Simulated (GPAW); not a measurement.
# Calculated records

**Dielectric function and optical constants of C**

Symmetry: Fd-3m, No. 227, cubic system. The conventional cell has a = 3.567 Å, b = 3.567 Å, c = 3.567 Å, α = 90.00°, β = 90.00°, γ = 90.00°. Nearest to C lie 4 C at 1.54 Å.

| Quantity | Value |
| --- | --- |
| method | DFT, PBE, plane-wave PAW (GPAW data sets), scalar-relativistic, RPA, optical limit (and 1 further level or step) |
| program | GPAW 26.7.0 |
| settings of one run | response mesh 20×20×20, line width 0.12 eV, local field cutoff 70 eV, cutoff 550 eV, RPA kernel |
| cost | 2 runs, 32 s in all on 1 thread of Arm Neoverse V1, shared host (the runs of this entry) |
| notes | Excitons and phonon-assisted transitions are missing; PBE gaps are as a rule too small, which pulls the onset down and ε∞ up. Distinct maxima of Im ε, read by a parabola through the highest points, lie at 11.06 eV (22), 11.54 eV (24) and 12.91 eV (11). |
| electronic dielectric constant ε∞, mean over x, y and z (by symmetry where fewer were run) (RPA) | 5.78 |
| main peak of Im epsilon, first axis | 11.5 eV |

At this level (PBE, RPA) C has ε∞ = 5.78 and n = 2.41 at 1550 nm, and Im ε peaks at 11.5 eV. On the mesh the gap is 4.14 eV and the least direct gap 5.60 eV, so on this mesh the band edges lie at different points.

[Hosts, paths, dates, database ids (printed as entryN), source tags and the programs' standing remarks are cut or masked in the printed files.]
